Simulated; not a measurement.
# Charge state 0 of Ag_Si in SiC (P6_3mc), part 2 of 2

One charge state (0) of a substitutional impurity in SiC (P6_3mc), run in a cell of 108 host atoms with 1 Si taken out and 1 Ag put in.

Plane-wave PAW DFT, r2SCAN; relaxation and single points of a defect supercell.

So far: The structure; Relaxation, r2SCAN.

### Step 2. Relaxation, r2SCAN (continued)

Level of this step: plane-wave PAW DFT, r2SCAN; relaxation of all atoms of a defect supercell; PAW set soft_1.

Step by step:

```
step  energy less that of the first step (eV)  largest force component (eV/Å)
   1                                   0.0000                          5.1066
   2                                  -4.1833                          2.1156
   3                                  -5.4520                          0.2249
   4                                  -5.4683                          0.0718
   5                                  -5.4701                          0.0457
   6                                  -5.4709                          0.0113
```

The atoms that moved most (Å, from the sites as typed, ahead of the random displacement, the mean shift of all atoms taken out):

```
atom      dx      dy      dz  length
 C59  -0.036  -0.233   0.073   0.247
C104   0.009  -0.007  -0.234   0.235
C107   0.174   0.140   0.070   0.234
 C71  -0.183   0.102   0.097   0.231
Si63  -0.011   0.008   0.044   0.046
Si50  -0.006  -0.028  -0.030   0.041
Si98   0.020   0.017  -0.028   0.038
 C69  -0.012   0.008   0.034   0.037
```

The largest force component ends at 0.0113 eV/Å, within the tolerance of 0.02 eV/Å. The energy fell by 5.47 eV, counted from the randomly displaced start.

Neighbours of Ag101 at the end:

```
atom  distance (Å)
C107         2.114
 C71         2.118
 C59         2.128
C104         2.133
Si29         3.075
Si89         3.078
Si77         3.097
Si99         3.101
 Si5         3.101
Si65         3.102
Si51         3.107
Si53         3.112
Si62         3.118
Si98         3.123
Si63         3.125
Si50         3.127
```

### Step 3. Levels and charges at this geometry

The relaxed structure is kept and the sampling changed to a 2×2×2 shifted mesh. This run also reports how far each state near the gap is spread, and the spin density at the nuclei.

The sampling is now a 2×2×2 shifted mesh.

File q0_M1.point/input.yaml:

```yaml
crystal:
  checkpoint: "../q0_M1.relax.run"
  host: checkpoint
basis:
  ecutwfc: 500
  xc_grid: 2
hamiltonian:
  xc: r2scan
  pseudopotentials: { kind: paw, paw: { folder: soft_1 } }
kpoints:
  mp_grid: { grid: [2, 2, 2], shift: [0.5, 0.5, 0.5] }
magnetization:
  spin_polarized: true
  initial_magnetization: 1
  spin_locking: { lock_magnetization: hard }
scf:
  occupations: { method: fermi_dirac, width: 0.01 }
  max_iter: 80
output:
  forces: true
  eigenvalues: true
  charged_corrections:
    epsilon: [7.09, 7.09, 7.35]
    static_epsilon: [10.43, 10.43, 10.95]
    defect_position: [0.666667, 0.666667, 0.499722]
  eigenstates: { localisation: true }
  populations: true
  efg: {}
checkpoint:
  read: "../q0_M1.relax.run"
  write: "../q0_M1.point.run"
  compress: false
  write_wavefunctions: false
  write_every: 100000
```

Launch:

```sh
> dft run input.yaml --threads 8 --pin off --max-ram 15073MiB --backend cpu --events-out ev --progress --plain --runs-dir out
```

Numbers of over 12 decimals in the logs are rounded to 6 here.

The log of the run:

```text
[...]
crystal.checkpoint: the structure is that of <dir>, a `relax` run, at its step 6: its result, under r2scan at a charge of 0 e; 108 atoms read, 0 with a starting moment; crystal.structure_sha256 for this input is
Ag: output.efg is read without spin–orbit coupling, which moves field gradients at and beside such atoms by some per cent and up to a factor of two; PAW files take it under magnetization.noncollinear and magnetization.spin_orbit
[...]
Crystal: 108 atoms, lattice volume = 1116.095 Å³
Basis set: ecut = 500 eV, 28399 PW (Γ), exchange–correlation on 144×144×240 points (8 copies of the dense FFT grid, shifted against one another)
Bands: 332, of which v1, the nominal top of the filled ones, is band 224 counted from 1 (223 counted from 0)
Symmetry: 1 space group operations
[...]
k-points: 4 of 8 (time reversal used)
[...]
Stability of the state it starts from, as read at its close in the collinear treatment: not read, because the mixer in use, unlike msr1, does not test its closes by its own steps (another_mixer); its run was given moments
Starting moments: Σ|m| = 1 μB on 108 of 108 sites; this step starts from the density that it was given
[...]
SCF iter  11: F=-55089.888841 eV  HF=-55089.888841 eV  |F-HF|=8.11e-9  |Δ(HF+E_count)|=   7.86e-8  Δρ=7.99e-7 (↑7.99e-7 ↓7.94e-7)  dr2=2.13e-8  dr2_τ=1.33e-10  dr2_m=2.35e-10  M=1.000 μB ∫|m|=2.291 μB  ethr=2.24e-11  ⟨swp⟩=4.0  Hψ=6528  notcnv=0
SCF 1 converged in 11 iterations: F = -55089.888841 eV  dr2 = 2.13e-8
[...]
this state was not tested for a lower state beside it, because the mixer in use, unlike msr1, does not test its closes by its own steps (another_mixer; see scf.mixing.algorithm and scf.lower_state_search)
SCF converged after 11 iterations
Magnetization: 1.0000 μB (224.0000 up, 223.0000 down)
Absolute magnetization: 2.3393 μB (∫|ρ↑−ρ↓|, with the PAW one-centre terms)
[...]
Per-site moments (μB) at R_I (Å): [(1.0359817845049436e-6, 0.776274), (-0.000166748, 0.776373), (6.413640892156387e-5, 0.777201), [... 105 left out ...]
Free energy (F): -55089.888841 eV
[...]
Internal energy: -55089.888841 eV  (E = F + TS)
E sigma→0 (E₀):  -55089.888841 eV
Entropy (-TS):   -0.000000 eV (-0.000 meV/atom)
Fermi energy:    10.313577 (↑ 10.235801, ↓ 10.367662) eV
[...]
--- Forces (eV/Å), atoms counted from 1 ---
  atom   1  Si     0.05627782    -0.01921234     0.06041367
  atom   2  Si    -0.02345075     0.02370750     0.00023681
  [... 2 atoms left out ...]
  atom   5  Si    -0.39061372     0.27762995    -0.35124750
  [... 23 atoms left out ...]
  atom  29  Si     0.19537403    -0.07836735    -0.00017193
  [... 29 atoms left out ...]
  atom  59  C      0.51212524     0.01753834     0.36696398
  [... 11 atoms left out ...]
  atom  71  C     -0.18996533     0.16553827    -0.16016554
  [... 5 atoms left out ...]
  atom  77  Si    -0.15028515    -0.17795179     0.07337931
  [... 11 atoms left out ...]
  atom  89  Si     0.01949796    -0.13590117     0.07617838
  [... 9 atoms left out ...]
  atom  99  Si     0.01420682    -0.06366914     0.19948612
  [... 1 atom left out ...]
  atom 101  Ag    -0.04404754    -0.00804761    -0.07366054
  [... 2 atoms left out ...]
  atom 104  C     -0.10157445     0.15606391    -0.11983547
  [... 2 atoms left out ...]
  atom 107  C      0.20755636    -0.40938772     0.23602170
  [... 1 atom left out ...]
  max |Σ_I F_I| component: 4.72e-2 eV/Å
--- PAW observables at the nuclei: V_zz in 10²¹ V/m², potentials from the cell's mean, atoms counted from 1 ---
  [... 8 lines on atoms farther from the defect left out ...]
  atom   5  Si V_zz =    -1.401652   η = 0.2795   by run symmetry: allowed
            electrostatic potential = -1361.847799 V   contact ρ = 12850.723662 e/Å³   contact ρ_s (e/Å³): all electrons -0.186652, valence -0.178781
  [... 46 lines on atoms farther from the defect left out ...]
  atom  29  Si V_zz =    -1.132660   η = 0.2909   by run symmetry: allowed
[...]
atom  59  C  V_zz =    +2.736544   η = 0.0730   by run symmetry: allowed
[...]
atom  71  C  V_zz =    +2.924409   η = 0.0147   by run symmetry: allowed
[...]
atom  77  Si V_zz =    -1.020728   η = 0.8181   by run symmetry: allowed
[...]
atom  89  Si V_zz =    -1.061759   η = 0.6817   by run symmetry: allowed
[...]
atom  99  Si V_zz =    -0.953564   η = 0.2518   by run symmetry: allowed
[...]
atom 101  Ag V_zz =    +2.668689   η = 0.8237   by run symmetry: allowed
[...]
atom 104  C  V_zz =    +2.495629   η = 0.0470   by run symmetry: allowed
[...]
atom 107  C  V_zz =    +2.374938   η = 0.1109   by run symmetry: allowed
[...]
--- Band table (eV; the first three rows and the last of 8) ---
[...]
[... further k-points left out ...]
--- Löwdin populations: 108 sites ---
  site symbol       q [e]    m [muB]
     0     Si      2.9317    -0.0000
     1     Si      2.9338    -0.0003
  [... 2 atoms left out ...]
     4     Si      2.9442    -0.0159
  [... 23 atoms left out ...]
    28     Si      2.9593    -0.0058
  [... 29 atoms left out ...]
    58      C      4.9267    -0.4174
  [... 11 atoms left out ...]
    70      C      4.9160     0.3628
  [... 5 atoms left out ...]
    76     Si      2.9571    -0.0172
  [... 11 atoms left out ...]
    88     Si      2.9616     0.0171
  [... 9 atoms left out ...]
    98     Si      2.9561    -0.0079
  [... 1 atom left out ...]
   100     Ag     18.0234     0.0898
  [... 2 atoms left out ...]
   103      C      4.9461     0.3884
  [... 2 atoms left out ...]
   106      C      4.9537     0.3503
  [... 1 atom left out ...]
  spilling = 0.010025 (of n_electrons = 447.000000)
```

Run time: 3.8 min. Hardware: 8 threads of Arm Neoverse V2, shared host; peak memory 11 GiB.

The column dr2 measures how far the density is from self-consistency, as an energy; F and HF (Harris–Foulkes) agree once it is small.

Under r2SCAN at a 2×2×2 shifted mesh the largest force component on this structure is 0.51 eV/Å, so it isn't at rest in these settings.

States next to the filling edge at the first k-point, on the run's own zero (eigenstates.tsv). The participation number counts the atoms that a state is spread over, of 108; bands count from 0.

```
spin  band  energy (eV)  occupation  participation  largest share on  share
down   217        8.859        1.00           73.5              C104   0.03
down   218        8.948        1.00           73.2                C7   0.03
down   219        9.012        1.00           71.0               C94   0.03
down   220        9.087        1.00           75.9               C91   0.03
down   221        9.191        1.00           79.9               C82   0.02
down   222        9.752        1.00            9.9               C59   0.21
down   223       10.534        0.00            9.2              C104   0.24
down   224       10.690        0.00            8.9               C71   0.24
down   225       12.438        0.00           88.0              Si76   0.02
down   226       12.499        0.00           81.8               Si4   0.02
down   227       12.732        0.00           90.1              Si39   0.02
  up   218        8.935        1.00           73.5                C7   0.03
  up   219        8.999        1.00           71.9               C94   0.03
  up   220        9.078        1.00           73.2               C91   0.03
  up   221        9.174        1.00           77.6               C10   0.02
  up   222        9.683        1.00           10.2              C107   0.21
  up   223        9.940        1.00           12.1             Ag101   0.16
  up   224       10.431        0.00            8.0               C59   0.27
  up   225       12.430        0.00           87.8              Si64   0.02
  up   226       12.480        0.00           85.0               Si4   0.02
  up   227       12.730        0.00           90.7              Si39   0.02
  up   228       12.790        0.00           75.7              Si15   0.03
```

Under r2SCAN at the first k-point of a 2×2×2 shifted mesh, the highest filled state is spin up, spread over 12 of 108 atoms, and the lowest empty one, 0.49 eV above it, is spin up, spread over 8 of 108 atoms.

Valence electrons by atom (Löwdin), nearest atoms first, with the excess over far atoms of the same element, which can also hold differences between inequivalent host sites (the log counts sites from 0):

```
 atom  distance from the centre (Å)  electrons  excess
Ag101                          0.00     18.023       -
 C107                          2.11      4.954  -0.024
  C71                          2.12      4.916  -0.062
  C59                          2.13      4.927  -0.051
 C104                          2.13      4.946  -0.032
 Si29                          3.07      2.959   0.018
 Si89                          3.08      2.962   0.020
 Si77                          3.10      2.957   0.016
```

The largest moments in the atoms' spheres: C59 -0.20, C104 0.19, C71 0.18, C107 0.17, Ag101 0.10, C35 0.05 μB.

From the caveats of place-levels on the r2SCAN run of this state at a 2×2×2 shifted mesh, each cut to its opening words:

- charge 0 (1 μB): flagged: stability check not made

### Step 4. Outcome

* charge: 0
* total moment: 1.00 μB, locked in the input
* energy gained in the first finished relaxation of this state as set up: 5.47 eV, from the randomly displaced start
* largest displacement from the ideal sites: 0.25 Å
* neighbours of Ag101: C 2.11, C 2.12, C 2.13, C 2.13, Si 3.07, Si 3.08, Si 3.10, Si 3.10, Si 3.10, Si 3.10, Si 3.11, Si 3.11, Si 3.12, Si 3.12 Å
* move of Ag101 off its site: 0.01 Å
* highest filled state at the first k-point: spin up, spread over 12 of 108 atoms
* lowest empty state at the first k-point: 0.49 eV above it, spin up, spread over 8 of 108 atoms

In words: At charge 0 the cell relaxes by 5.47 eV from its start (a figure that depends in part on that start) in its first finished relaxation; after the last one (r2SCAN) atoms stand up to 0.25 Å from the ideal sites; at the first k-point the highest filled state is spread over 12 of 108 atoms and the lowest empty one lies 0.49 eV above it. place-levels (r2SCAN) holds charge 0 at 1 μB, and puts (+1/0) at 0.32 eV and (0/−1) at 1.05 eV above the valence top, with a gap of 2.37 eV. The energy fell by 5.471 eV from the randomly displaced start; against the sites as typed, C59 ends farthest off, by 0.25 Å, once the mean shift is taken out. Keep in mind: r2SCAN makes the gap too small and tends to spread out bound carriers; spin–orbit coupling, which can matter with heavy atoms, is left out; force components of up to 0.51 eV/Å remain in a run at the final settings.

[Logs are printed without paths, hosts, clocks, repeated set-up lines and the standing remarks that a program may print on its own settings, such as how far it seeks lower states.]

[Hosts, paths, dates, database ids (printed as entryN), source tags and the programs' standing remarks are cut or masked in the printed files.]

[A defect's name tells the site on which it was built; relaxed atoms can leave that site.]

[For some hosts the program warned that the k-mesh of the response run may be too coarse for force constants and the static dielectric constant; such warnings are not shown here.]
